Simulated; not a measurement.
# Calculated records

Lattice dynamics of ZnS (F-43m). The structure is cubic, space group F-43m (No. 216). The conventional cell has a = 5.444 Å, b = 5.444 Å, c = 5.444 Å, α = 90.00°, β = 90.00°, γ = 90.00°. Nearest to Zn lie 4 S at 2.36 Å. Nearest to S lie 4 Zn at 2.36 Å. Farther neighbours and most contacts between anions are not listed. The calculation used DFT PBE, scalar-relativistic, plane waves, PAW, with cutoff 420 eV, 12×12×12 k-mesh, 4×4×4 q-mesh, fixed occupations in one of its runs. The space group (within 0.01 Å) is F-43m, the volume per atom is 20.2 Å³ and the gap on the k-mesh is 2.01 eV. The highest optical mode at the zone centre (no LO-TO term) is 260 cm⁻¹, the top of the zone-centre spectrum with the field is 327 cm⁻¹ and the lowest optical zone-centre mode is 260 cm⁻¹. The mean high-frequency dielectric constant is 5.95, the mean static dielectric constant is 9.38 and the largest Born charge (third of the trace) is 2.02 e. The lowest mode on the q mesh (acoustic modes at Γ apart) is 56.2 cm⁻¹. The highest frequency on the path or at a solved wavevector is 327 cm⁻¹. The zero-point energy per atom is 37.9 meV, the heat capacity at 300 K is 22.7 J/(mol atoms K) and the vibrational entropy at 300 K is 30.3 J/(mol atoms K). The Debye temperature (second moment) is 419 K. The imaginary modes on the 4×4×4 q mesh are none. It took 3 runs, 5 min in all on 4 threads of Arm Neoverse V2, shared host (the runs of this entry). The structure is a minimum as far as tested: no mode is imaginary at the 8 irreducible wavevectors of the 4×4×4 mesh, and the softest away from the acoustic zeros lies at 56 cm⁻¹. Without the field, the optical modes at Γ form one degenerate level at 260 cm⁻¹. The database entry behind the starting cell differs from later determinations by our own check (about 0.1 % short). The program's warnings: phonon interpolation lacks quadrupole term. The program warns that the interpolation holds no quadrupole term, so branches close to Γ can be off in this crystal. With the macroscopic field of the longitudinal modes the top of the zone-centre spectrum lies at 327 cm⁻¹, against 260 cm⁻¹ without it. These are harmonic frequencies at zero temperature: anharmonic shifts, linewidths and thermal expansion are left out.

```
Zn S
1.0
     0.00000    2.72180    2.72180
     2.72180    0.00000    2.72180
     2.72180    2.72180    0.00000
Zn S
1 1
Direct
  0.25000 0.25000 0.25000
  0.00000 0.00000 0.00000
```

[Logs are printed without paths, hosts, clocks, repeated set-up lines and the standing remarks that a program may print on its own settings, such as how far it seeks lower states.]

[Hosts, paths, dates, database ids (printed as entryN), source tags and the programs' standing remarks are cut or masked in the printed files.]
